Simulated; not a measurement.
## Charge state +2 of V_Si in SiC (F-43m)

One charge state (+2) of a vacancy in SiC (F-43m), run in a cell of 64 host atoms with 1 Si taken out.

Program: an electronic-structure code. Level of theory: plane-wave PAW DFT, r2SCAN; relaxation and single points of a defect supercell at fixed charge in a uniform background. Results are calculated unless marked as measured.

## Step 1: Starting point

The cell holds 63 atoms: 31 Si and 32 C. Cell: a = 8.713 Å, b = 8.713 Å, c = 8.713 Å, α = 90.0°, β = 90.0°, γ = 90.0°. It derives from SiC (space group F-43m). Nearest the centre at fractional (0.500, 0.500, 0.500): C31 at 1.89 Å, C46 at 1.89 Å, C53 at 1.89 Å, C8 at 1.89 Å, Si27 at 3.08 Å, Si28 at 3.08 Å, Si19 at 3.08 Å, Si12 at 3.08 Å. The cell carries charge +2.

As a file:

```xyz
63
Lattice="8.7132 0.0000 0.0000 0.0000 0.0000 -8.7132 0.0000 8.7132 0.0000" Properties=species:S:1:pos:R:3 pbc="T T T"
Si    0.0000    0.0000    0.0000
Si    0.0000    2.1783   -2.1783
Si    2.1783    2.1783    0.0000
Si    2.1783    0.0000   -2.1783
C     1.0891    3.2674   -1.0891
C     1.0891    1.0891   -3.2674
C     3.2674    1.0891   -1.0891
C     3.2674    3.2674   -3.2674
Si    0.0000    4.3566    0.0000
Si    0.0000    6.5349   -2.1783
Si    2.1783    6.5349    0.0000
Si    2.1783    4.3566   -2.1783
C     1.0891    7.6240   -1.0891
C     1.0891    5.4457   -3.2674
C     3.2674    5.4457   -1.0891
C     3.2674    7.6240   -3.2674
Si    0.0000    0.0000   -4.3566
Si    0.0000    2.1783   -6.5349
Si    2.1783    2.1783   -4.3566
Si    2.1783    0.0000   -6.5349
C     1.0891    3.2674   -5.4457
C     1.0891    1.0891   -7.6240
C     3.2674    1.0891   -5.4457
C     3.2674    3.2674   -7.6240
Si    0.0000    4.3566   -4.3566
Si    0.0000    6.5349   -6.5349
Si    2.1783    6.5349   -4.3566
Si    2.1783    4.3566   -6.5349
C     1.0891    7.6240   -5.4457
C     1.0891    5.4457   -7.6240
C     3.2674    5.4457   -5.4457
C     3.2674    7.6240   -7.6240
Si    4.3566    0.0000    0.0000
Si    4.3566    2.1783   -2.1783
Si    6.5349    2.1783    0.0000
Si    6.5349    0.0000   -2.1783
C     5.4457    3.2674   -1.0891
C     5.4457    1.0891   -3.2674
C     7.6240    1.0891   -1.0891
C     7.6240    3.2674   -3.2674
Si    4.3566    4.3566    0.0000
Si    4.3566    6.5349   -2.1783
Si    6.5349    6.5349    0.0000
Si    6.5349    4.3566   -2.1783
C     5.4457    7.6240   -1.0891
C     5.4457    5.4457   -3.2674
C     7.6240    5.4457   -1.0891
C     7.6240    7.6240   -3.2674
Si    4.3566    0.0000   -4.3566
Si    4.3566    2.1783   -6.5349
Si    6.5349    2.1783   -4.3566
Si    6.5349    0.0000   -6.5349
C     5.4457    3.2674   -5.4457
C     5.4457    1.0891   -7.6240
C     7.6240    1.0891   -5.4457
C     7.6240    3.2674   -7.6240
Si    4.3566    6.5349   -6.5349
Si    6.5349    6.5349   -4.3566
Si    6.5349    4.3566   -6.5349
C     5.4457    7.6240   -5.4457
C     5.4457    5.4457   -7.6240
C     7.6240    5.4457   -5.4457
C     7.6240    7.6240   -7.6240
```

Screening for the image-charge correction: ε∞ = 7.06, ε0 = 10.43, computed on the host (DFPT, PBEsol, on the r2SCAN cell), and a cell off the functional's own equilibrium shifts the ionic part.

The cell's shortest repeat is 8.7 Å.

The total moment is held at 2 μB.

## Step 2: Relaxation, r2SCAN

Random displacements of about 0.05 Å break the site symmetry at the start, so that the relaxation can reach a distorted minimum if there is one. Forces are taken at one point at (¼, ¼, ¼). The cell holds 2 electrons fewer than the neutral one, with a uniform background that keeps it neutral on the whole. The moment is locked at 2 μB to get this spin state; other moments, where tried, are runs of their own.

Input file qp2_M2.relax/input.yaml:

```yaml
crystal:
  lattice:
    - [4.35659249, 0.0, 0.0]
    - [0.0, 0.0, -4.35659249]
    - [0.0, 4.35659249, 0.0]
  atoms:
    - { symbol: Si, position: [0.0, 0.0, 0.0] }
    - { symbol: Si, position: [0.0, 0.5, 0.5] }
    - { symbol: Si, position: [0.5, 0.0, 0.5] }
    - { symbol: Si, position: [0.5, 0.5, 0.0] }
    - { symbol: C, position: [0.25, 0.25, 0.75] }
    - { symbol: C, position: [0.25, 0.75, 0.25] }
    - { symbol: C, position: [0.75, 0.25, 0.25] }
    - { symbol: C, position: [0.75, 0.75, 0.75] }
  supercell: [2, 2, 2]
  defects: [{ vacancy: 56 }]
total_charge: 2
basis:
  ecutwfc: 500
  xc_grid: 2
hamiltonian:
  xc: r2scan
  pseudopotentials: { kind: paw, paw: { folder: soft_1 } }
kpoints:
  mp_grid: { grid: [1, 1, 1], shift: [0.25, 0.25, 0.25] }
magnetization:
  spin_polarized: true
  initial_magnetization: 2
  spin_locking: { lock_magnetization: hard }
scf:
  occupations: { method: fixed }
  max_iter: 100
output:
  forces: true
  charged_corrections: { epsilon: 7.06, static_epsilon: 10.43 }
relax:
  f_tol: 0.02
  max_steps: 80
  random_displacement: { amplitude: 0.05, seed: 5002 }
checkpoint:
  write: "../qp2_M2.relax.run"
  compress: false
  write_wavefunctions: true
  write_every: 100000
```

Started as:

```bash
dft run input.yaml --threads 8 --pin off --max-ram 15073MiB --backend cpu --events-out ev --progress --plain --runs-dir out
```

Numbers of over 12 decimals in the logs are rounded to 6 here.

What it wrote:

```text
[... repeated set-up lines and file paths are left out, and long positions are rounded to six places ...]
Warning: This run holds its total moment fixed (magnetization.spin_locking.lock_magnetization: hard) and mixes its density by anderson or broyden (scf.mixing.algorithm, typed or taken by auto). [...]
Engine: dft, aarch64-unknown-linux-gnu
Pseudopotentials: kind: paw
Pseudopotential: Si, paw, valence charge 4, recommended cutoff 500 eV (meta_gga), soft_1/Si.paw
Pseudopotential: C, paw, valence charge 4, recommended cutoff 500 eV (meta_gga), soft_1/C.paw
Functional definition: r2SCAN
  parameter k0 = 0.174
  parameter k1 = 0.065
  parameter a1 = 4.9479
  exchange = r2scan_x(k0 = k0, k1 = k1, a1 = a1)
  correlation = r2scan_c
Crystal: 63 atoms, lattice volume = 661.501 Å³
Basis set: ecut = 500 eV, 16831 PW (Γ), exchange–correlation on 128×128×128 points (8 copies of the dense FFT grid, shifted against one another)
Bands: 189, of which v1, the nominal top of the filled ones, is band 125 counted from 1 (124 counted from 0)
Symmetry: 1 space group operations
k-points: 1
Non-local potential: Si, projectors of the file, l = 0: 2, l = 1: 2, l = 2: 1
Non-local potential: C, projectors of the file, l = 0: 2, l = 1: 2, l = 2: 1
PAW form: soft (Blöchl's): semilocal exchange-correlation on the pseudo side does not see the compensation charge
PAW frozen core: Si, regenerated for the run's functional (the file was generated under x = pbe(κ = 0.804, μ = 0.219515), c = pbe(β = 0.066725))
PAW frozen core: C, regenerated for the run's functional (the file was generated under x = pbe(κ = 0.804, μ = 0.219515), c = pbe(β = 0.066725))
PAW one-centre angular grid: Si, 302 points (default); XC on 160 Gauss nodes
PAW one-centre angular grid: C, 302 points (default); XC on 219 of its mesh's 2255 points in the sphere
Initial density: superposition of atomic densities (chi_scale 0.1, normalization cell)
Starting moments: Σ|m| = 2 μB on 63 of 63 sites
Initial wavefunctions: pseudopotential atomic-orbital guess
Functional: x = r2scan, c = r2scan; τ floored in thin density (d = 2e-4 eV/Å³)
SCF iter   1: F=—  HF=-27933.403059 eV  |F-HF|=—  |Δ(HF+E_count)|=         —  Δρ=7.26e-2 (↑7.26e-2 ↓7.26e-2)  dr2=1.73e2  dr2_τ=4.21e0  dr2_m=2.93e-1  M=2.000 μB ∫|m|=2.005 μB  β_m=1.20  ethr=3.10e-3  ⟨swp⟩=5.0  Hψ=1296  notcnv=0  defer=122
preconditioner: auto → Resta (q_TF=auto, 2.320 Å⁻¹)  ε∞=3.9  [insulator: Δε(μ)=0.049 eV  Ē_g=13.364 eV  n_scr=146 (ndim 8)  ℏωp=22.8 eV  f_vac=0.000  ε∞_Penn≈3.9]
spin=Collinear: Resta preconditioning applied to the charge; magnetization (m = ρ↑ − ρ↓) channel mixes plain (no charge-response kernel on spin).
SCF iter   2: F=—  HF=-27900.447781 eV  |F-HF|=—  |Δ(HF+E_count)|=    3.30e1  Δρ=4.20e-2 (↑4.20e-2 ↓4.13e-2)  dr2=5.41e1  dr2_τ=2.58e-1  dr2_m=2.68e-2  M=2.000 μB ∫|m|=2.265 μB  β_m=1.20  ethr=3.10e-3  ⟨swp⟩=3.0  Hψ=652  notcnv=0  defer=124  κ⁻¹=1.0e0(r=1)
SCF iter   3: F=—  HF=-27890.452234 eV  |F-HF|=—  |Δ(HF+E_count)|=    1.00e1  Δρ=1.66e-2 (↑1.66e-2 ↓1.66e-2)  dr2=5.62e0  dr2_τ=3.01e-2  dr2_m=1.49e-2  M=2.000 μB ∫|m|=2.572 μB  β_m=1.20  ethr=3.10e-3  ⟨swp⟩=3.0  Hψ=587  notcnv=0  defer=124  κ⁻¹=7.4e-2(r=2)
SCF iter   4: F=—  HF=-27890.857268 eV  |F-HF|=—  |Δ(HF+E_count)|=   4.05e-1  Δρ=1.03e-2 (↑1.02e-2 ↓1.03e-2)  dr2=1.61e0  dr2_τ=8.85e-3  dr2_m=1.89e-3  M=2.000 μB ∫|m|=2.613 μB  β_m=1.20  ethr=2.25e-3  ⟨swp⟩=3.0  Hψ=563  notcnv=0  defer=124  κ⁻¹=6.3e-3(r=3)
SCF iter   5: F=—  HF=-27891.101555 eV  |F-HF|=—  |Δ(HF+E_count)|=   2.44e-1  Δρ=3.63e-3 (↑3.56e-3 ↓3.63e-3)  dr2=2.20e-1  dr2_τ=1.78e-3  dr2_m=1.55e-3  M=2.000 μB ∫|m|=2.747 μB  β_m=1.20  ethr=6.45e-4  ⟨swp⟩=2.0  Hψ=266  notcnv=0  defer=124  κ⁻¹=1.3e-3(r=4)
SCF iter   6: F=—  HF=-27891.148792 eV  |F-HF|=—  |Δ(HF+E_count)|=   4.72e-2  Δρ=9.50e-4 (↑9.12e-4 ↓9.50e-4)  dr2=1.55e-2  dr2_τ=2.00e-4  dr2_m=1.06e-3  M=2.000 μB ∫|m|=2.901 μB  β_m=1.20  ethr=8.80e-5  ⟨swp⟩=3.5  Hψ=488  notcnv=0  defer=124  κ⁻¹=2.6e-4(r=5)
SCF iter   7: F=—  HF=-27891.154933 eV  |F-HF|=—  |Δ(HF+E_count)|=   6.14e-3  Δρ=7.50e-4 (↑6.87e-4 ↓7.50e-4)  dr2=8.03e-3  dr2_τ=9.04e-5  dr2_m=6.84e-4  M=2.000 μB ∫|m|=2.977 μB  β_m=1.20  ethr=6.21e-6  ⟨swp⟩=3.0  Hψ=491  notcnv=0  defer=124  κ⁻¹=2.3e-5(r=6)
SCF iter   8: F=—  HF=-27891.161150 eV  |F-HF|=—  |Δ(HF+E_count)|=   6.22e-3  Δρ=4.29e-4 (↑4.29e-4 ↓4.19e-4)  dr2=2.07e-3  dr2_τ=3.96e-5  dr2_m=3.38e-4  M=2.000 μB ∫|m|=3.111 μB  β_m=1.20  ethr=3.21e-6  ⟨swp⟩=3.0  Hψ=636  notcnv=0  defer=124  κ⁻¹=6.0e-6(r=7)
SCF iter   9: F=—  HF=-27891.164051 eV  |F-HF|=—  |Δ(HF+E_count)|=   2.90e-3  Δρ=2.99e-4 (↑2.99e-4 ↓2.57e-4)  dr2=8.91e-4  dr2_τ=1.83e-5  dr2_m=1.89e-4  M=2.000 μB ∫|m|=3.193 μB  β_m=1.20  ethr=8.29e-7  ⟨swp⟩=3.0  Hψ=519  notcnv=0  defer=124  κ⁻¹=1.9e-6(r=8)
SCF iter  10: F=—  HF=-27891.165479 eV  |F-HF|=—  |Δ(HF+E_count)|=   1.43e-3  Δρ=2.08e-4 (↑2.08e-4 ↓1.85e-4)  dr2=4.41e-4  dr2_τ=9.75e-6  dr2_m=8.63e-5  M=2.000 μB ∫|m|=3.245 μB  β_m=1.20  ethr=3.56e-7  ⟨swp⟩=3.0  Hψ=518  notcnv=0  defer=124  κ⁻¹=2.3e-6(r=8)
SCF iter  11: F=—  HF=-27891.166696 eV  |F-HF|=—  |Δ(HF+E_count)|=   1.22e-3  Δρ=1.07e-4 (↑1.07e-4 ↓9.06e-5)  dr2=1.51e-4  dr2_τ=2.08e-6  dr2_m=1.45e-5  M=2.000 μB ∫|m|=3.311 μB  β_m=1.20  ethr=1.76e-7  ⟨swp⟩=3.0  Hψ=710  notcnv=0  defer=124  κ⁻¹=1.0e-5(r=8)
SCF iter  12: F=—  HF=-27891.166939 eV  |F-HF|=—  |Δ(HF+E_count)|=   2.43e-4  Δρ=6.72e-5 (↑6.72e-5 ↓6.25e-5)  dr2=7.50e-5  dr2_τ=5.71e-7  dr2_m=3.12e-6  M=2.000 μB ∫|m|=3.332 μB  β_m=1.20  ethr=6.02e-8  ⟨swp⟩=3.0  Hψ=518  notcnv=0  defer=124  κ⁻¹=1.6e-5(r=8)
SCF iter  13: F=—  HF=-27891.167035 eV  |F-HF|=—  |Δ(HF+E_count)|=   9.54e-5  Δρ=3.46e-5 (↑3.46e-5 ↓3.26e-5)  dr2=1.75e-5  dr2_τ=1.84e-7  dr2_m=8.14e-7  M=2.000 μB ∫|m|=3.334 μB  β_m=1.20  ethr=3.00e-8  ⟨swp⟩=2.0  Hψ=507  notcnv=0  defer=124  κ⁻¹=2.4e-5(r=8)
SCF iter  14: F=—  HF=-27891.167056 eV  |F-HF|=—  |Δ(HF+E_count)|=   2.13e-5  Δρ=1.98e-5 (↑1.98e-5 ↓1.65e-5)  dr2=4.82e-6  dr2_τ=5.79e-8  dr2_m=4.54e-7  M=2.000 μB ∫|m|=3.332 μB  β_m=1.20  ethr=4.00e-9  ⟨swp⟩=4.0  Hψ=1030  notcnv=0  κ⁻¹=4.0e-4(r=8)
SCF iter  15: F=—  HF=-27891.167063 eV  |F-HF|=—  |Δ(HF+E_count)|=   7.25e-6  Δρ=1.13e-5 (↑1.13e-5 ↓8.19e-6)  dr2=1.16e-6  dr2_τ=2.30e-8  dr2_m=2.31e-7  M=2.000 μB ∫|m|=3.330 μB  β_m=1.20  ethr=1.93e-9  ⟨swp⟩=4.0  Hψ=1026  notcnv=0  κ⁻¹=7.8e-5(r=8)
SCF iter  16: F=-27891.167067 eV  HF=-27891.167066 eV  |F-HF|=8.45e-7  |Δ(HF+E_count)|=   2.58e-6  Δρ=8.44e-6 (↑8.44e-6 ↓5.74e-6)  dr2=5.51e-7  dr2_τ=1.36e-8  dr2_m=1.43e-7  M=2.000 μB ∫|m|=3.329 μB  ethr=4.64e-10  ⟨swp⟩=3.5  Hψ=884  notcnv=0
SCF 1 converged in 16 iterations: F = -27891.167067 eV  dr2 = 5.51e-7
[...]
SCF iter   2: F=—  HF=-27893.932486 eV  |F-HF|=—  |Δ(HF+E_count)|=   3.52e-5  Δρ=9.53e-5 (↑5.46e-5 ↓9.53e-5)  dr2=1.16e-4  dr2_τ=3.19e-7  dr2_m=4.51e-6  M=2.000 μB ∫|m|=3.534 μB  β_m=1.20  ethr=5.94e-8  ⟨swp⟩=2.0  Hψ=595  notcnv=0  defer=116  κ⁻¹=1.0e0(r=1)
SCF iter   3: F=—  HF=-27893.932486 eV  |F-HF|=—  |Δ(HF+E_count)|=   1.87e-7  Δρ=5.29e-5 (↑5.04e-5 ↓5.29e-5)  dr2=4.75e-5  dr2_τ=1.34e-7  dr2_m=4.30e-7  M=2.000 μB ∫|m|=3.535 μB  β_m=1.20  ethr=4.65e-8  ⟨swp⟩=2.0  Hψ=494  notcnv=0  defer=116  κ⁻¹=3.2e-1(r=2)
SCF iter   4: F=—  HF=-27893.932828 eV  |F-HF|=—  |Δ(HF+E_count)|=   3.42e-4  Δρ=2.36e-5 (↑2.36e-5 ↓1.35e-5)  dr2=5.21e-6  dr2_τ=4.02e-8  dr2_m=4.70e-7  M=2.000 μB ∫|m|=3.536 μB  β_m=1.20  ethr=1.90e-8  ⟨swp⟩=2.0  Hψ=506  notcnv=0  defer=116  κ⁻¹=3.1e-2(r=3)
SCF iter   5: F=—  HF=-27893.932831 eV  |F-HF|=—  |Δ(HF+E_count)|=   2.24e-6  Δρ=6.88e-6 (↑6.88e-6 ↓6.17e-6)  dr2=8.40e-7  dr2_τ=7.97e-9  dr2_m=1.66e-8  M=2.000 μB ∫|m|=3.537 μB  β_m=1.20  ethr=2.08e-9  ⟨swp⟩=2.0  Hψ=512  notcnv=0  defer=116  κ⁻¹=7.9e-3(r=4)
SCF iter   6: F=—  HF=-27893.932831 eV  |F-HF|=—  |Δ(HF+E_count)|=   3.25e-7  Δρ=3.13e-6 (↑3.13e-6 ↓3.08e-6)  dr2=1.44e-7  dr2_τ=9.08e-10  dr2_m=3.07e-9  M=2.000 μB ∫|m|=3.537 μB  β_m=1.20  ethr=3.36e-10  ⟨swp⟩=2.0  Hψ=483  notcnv=0  defer=116  κ⁻¹=8.4e-4(r=5)
SCF iter   7: F=-27893.932831 eV  HF=-27893.932831 eV  |F-HF|=4.72e-8  |Δ(HF+E_count)|=   1.49e-7  Δρ=1.81e-6 (↑1.81e-6 ↓1.75e-6)  dr2=4.94e-8  dr2_τ=2.49e-10  dr2_m=2.93e-10  M=2.000 μB ∫|m|=3.537 μB  ethr=4.00e-11  ⟨swp⟩=4.0  Hψ=1018  notcnv=0
SCF 8 converged in 7 iterations: F = -27893.932831 eV  dr2 = 4.94e-8
relax step   8: F+E_penalty+E_count = -27893.93283113 eV  Δ(F+E_penalty+E_count) = -3.922e-5 eV  max|allowed force component| = 5.658e-3 eV/Å  Δτ_max = 0.0009 Å  (7 SCF iters, accepted)
NSCF: frozen V_eff on 1 k-points
the band table was solved once a step of the walk had ended and its energy, with any forces and stress, was formed, with the checks that follow a solve (2210 applications of the Hamiltonian). They found nothing against the state; [...]
iter 1 solved again at ethr=1.98e-11 eV; its pass at ethr=3.10e-3 eV (dr2=4.94e-8 eV) is discarded
SCF iter   1: F=—  HF=-27893.932831 eV  |F-HF|=—  |Δ(HF+E_count)|=         —  Δρ=1.81e-6 (↑1.81e-6 ↓1.75e-6)  dr2=4.94e-8  dr2_τ=2.49e-10  dr2_m=2.94e-10  M=2.000 μB ∫|m|=3.537 μB  β_m=1.20  ethr=1.98e-11  ⟨swp⟩=1.0  Hψ=1054  notcnv=0
SCF iter   2: F=-27893.932831 eV  HF=-27893.932831 eV  |F-HF|=2.65e-8  |Δ(HF+E_count)|=   2.47e-8  Δρ=1.36e-6 (↑1.36e-6 ↓1.34e-6)  dr2=2.90e-8  dr2_τ=1.38e-10  dr2_m=3.74e-11  M=2.000 μB ∫|m|=3.537 μB  ethr=1.98e-11  ⟨swp⟩=3.0  Hψ=744  notcnv=0
SCF 9 converged in 2 iterations: F = -27893.932831 eV  dr2 = 2.90e-8
NSCF: frozen V_eff on 1 k-points
the band table was solved once a step of the walk had ended and its energy, with any forces and stress, was formed, with the checks that follow a solve (1340 applications of the Hamiltonian). They found nothing against the state; [...]
SCF converged after 2 iterations
Stability not checked: this state was not tested for a lower state beside it, because the mixer in use, unlike msr1, does not test its closes by its own steps (another_mixer; see scf.mixing.algorithm and scf.lower_state_search)
Magnetization: 2.0000 μB (126.0000 up, 124.0000 down)
Absolute magnetization: 3.5521 μB (∫|ρ↑−ρ↓|, with the PAW one-centre terms)
Spin contamination: 0.5053 ħ² per cell (⟨S²⟩ above its minimum at these occupations)
Per-site moments (μB) at R_I (Å): [(0.000567477, 0.775899), (0.00018453, 0.774590), (0.000292824, 0.775917), [... 60 left out ...]
Free energy (F): -27893.932831 eV
Harris-Foulkes:  -27893.932831 eV  (|F-HF|=2.65e-8)
Internal energy: -27893.932831 eV  (E = F + TS)
E sigma→0 (E₀):  -27893.932831 eV
Fermi energy:    8.698682 (↑ 8.673204, ↓ 8.698682) eV
--- Per-component energies (eV) ---
  E_band       = 703.725000
  E_kinetic    = 4184.724443
  E_local      = -3283.055695  (includes V_loc(G=0)·N_el)
  E_nonlocal   = 1387.802007
  E_hartree    = 1107.699025
  E_xc         = -3163.674802
  E_vxc        = -3676.633249  (∫ρ·V_xc dr)
  E_paw        = -19316.806430  (= ΣΔE_a)
  E_vpaw       = -295.927116  (= ΣTr[D̂ρ^β])
  E_aug_tail   = 0.000450  (compensation charges beyond the density's cutoff)
  E_vtau       = 171.416674  (kinetic-family band-sum trace: ∫τ·v_τ [+ j·A + Jᵃ·Aᵃ] dr)
  E_ewald      = -8807.459639
  E_core_change = -3.162190  (= ΣΔE_core)
  E_smearing   = -0.000000  (= −TS)
  E_closure    = 0.000000  (closes the sum)
  E_deformation_potential = 35.396541  (in the stress; not in F)
  Σ components = -27893.932831   (vs F -27893.932831, Δ=0.00e0)
--- Forces (eV/Å), atoms counted from 1 ---
  atom   1  Si     0.00090765     0.00211779    -0.00066590
  atom   2  Si     0.00215031     0.00039023     0.00089651
  [... 5 atoms left out ...]
  atom   8  C     -0.00238321    -0.00459903    -0.00333535
  [... 3 atoms left out ...]
  atom  12  Si     0.00241013     0.00357200     0.00282254
  [... 6 atoms left out ...]
  atom  19  Si     0.00201831     0.00457174     0.00414116
  [... 7 atoms left out ...]
  atom  27  Si     0.00158288     0.00137296    -0.00007574
  atom  28  Si     0.00259518     0.00025352     0.00258052
  [... 2 atoms left out ...]
  atom  31  C     -0.00288663     0.00209213    -0.00260207
  [... 12 atoms left out ...]
  atom  44  Si     0.00159906     0.00462015    -0.00022866
  [... 1 atom left out ...]
  atom  46  C     -0.00111833     0.00043231    -0.00135709
  [... 3 atoms left out ...]
  atom  50  Si     0.00021874    -0.00120401    -0.00120546
  [... 2 atoms left out ...]
  atom  53  C     -0.00004813    -0.00212251    -0.00005658
  [... 10 atoms left out ...]
  max |Σ_I F_I| component: 4.71e-3 eV/Å
--- Charged-cell corrections in eV (Makov–Payne, q = +2.000 e, ε = 10.430) ---
  F (periodic)     = -27893.932831  (uncorrected; the corrections below are reported, never added to it)
  E_corr1          = +0.899136  (monopole, q²α_M/2εL)
  F Makov-Payne    = -27893.033695  (F + E_corr1; no measured alignment; for a localised charge, not one spread in a band: unchecked)
  no potential alignment in this run, which stands beside a crystal: run the host's input off dft write-host-input, and read the two finished runs by dft place-levels (neither reads a slab, a wire or a sheet, whose cell leaves a vacuum)
--- Band table (eV) ---
  k-point 0 ↑: bands = ["-6.8215", "-6.0645", "-6.0372", "-5.8953", [... 181 left out ...] "17.6370", "17.7892", "17.7918", "17.8121"]
  k-point 0 ↓: bands = ["-6.7782", "-6.0240", "-6.0105", "-5.8202", [... 181 left out ...] "17.7362", "17.8142", "17.8170", "17.8306"]
--- Relaxed structure (8 steps of the walk, 7 accepted, 0 SCFs on fresh bases) ---
  F+E_penalty+E_count = -27893.93283113 eV   max|allowed force component| = 5.658e-3 eV/Å
  atoms:
    - { symbol: Si, position: [1.8088269120016786e-5, 0.000283, -0.000135] }
    - { symbol: Si, position: [0.000621, 0.249597, 0.249269] }
    [... 5 atoms left out ...]
    - { symbol: C, position: [0.360748, 0.362504, 0.362286] }
    [... 3 atoms left out ...]
    - { symbol: Si, position: [0.248799, 0.249091, 0.500525] }
    [... 6 atoms left out ...]
    - { symbol: Si, position: [0.249003, 0.501544, 0.248304] }
    [... 7 atoms left out ...]
    - { symbol: Si, position: [0.249862, 0.497019, 0.749453] }
    - { symbol: Si, position: [0.249719, 0.750257, 0.496543] }
    [... 2 atoms left out ...]
    - { symbol: C, position: [0.363061, 0.637440, 0.636841] }
    [... 12 atoms left out ...]
    - { symbol: Si, position: [0.750982, 0.249237, 0.496352] }
    [... 1 atom left out ...]
    - { symbol: C, position: [0.640822, 0.360445, 0.640752] }
    [... 3 atoms left out ...]
    - { symbol: Si, position: [0.495161, 0.750645, 0.249451] }
    [... 2 atoms left out ...]
    - { symbol: C, position: [0.640652, 0.641205, 0.359986] }
    [... 10 atoms left out ...]
```

The job ended after 2.7 min (8 threads of Arm Neoverse N1, shared host; peak memory 2.1 GiB; 21 min of CPU time).

Step by step:

| step | energy less that of the first step (eV) | largest force component (eV/Å) |
| --- | --- | --- |
| 1 | 0.0000 | 1.9195 |
| 2 | -2.1924 | 1.1334 |
| 3 | -2.7470 | 0.2307 |
| 4 | -2.7454 | 0.2683 |
| 5 | -2.7656 | 0.0123 |
| 6 | -2.7657 | 0.0056 |
| 7 | -2.7657 | 0.0039 |
| 8 | -2.7658 | 0.0057 |

Relaxation step 4 was tried and not accepted.

The atoms that moved most (Å, from the sites as typed, ahead of the random displacement, the mean shift of all atoms taken out):

```
atom      dx      dy      dz  length
 C46   0.138   0.139   0.129   0.234
 C53   0.137  -0.129  -0.139   0.234
  C8  -0.124  -0.109   0.111   0.199
 C31  -0.104   0.105  -0.106   0.182
Si50  -0.042  -0.003  -0.004   0.042
Si42  -0.038   0.003   0.004   0.039
Si58   0.015   0.017  -0.026   0.035
Si51   0.006  -0.008   0.032   0.034
```

The largest force component ends at 0.0057 eV/Å, within the tolerance of 0.02 eV/Å. The energy fell by 2.77 eV, counted from the randomly displaced start.

Neighbours of the ideal centre at the end:

```
atom  distance (Å)
 C31         2.069
  C8         2.085
 C46         2.119
 C53         2.122
Si27         3.078
Si42         3.084
Si28         3.084
Si50         3.088
Si57         3.088
Si34         3.090
Si51         3.091
Si44         3.091
Si12         3.094
Si19         3.097
Si58         3.102
Si59         3.106
```

(Part 1 of 2 ends here.)

[Logs are printed without paths, hosts, clocks, repeated set-up lines and the standing remarks that a program may print on its own settings, such as how far it seeks lower states.]

[Hosts, paths, dates, database ids (printed as entryN), source tags and the programs' standing remarks are cut or masked in the printed files.]

[A defect's name tells the site on which it was built; relaxed atoms can leave that site.]

[For some hosts the program warned that the k-mesh of the response run may be too coarse for force constants and the static dielectric constant; such warnings are not shown here.]
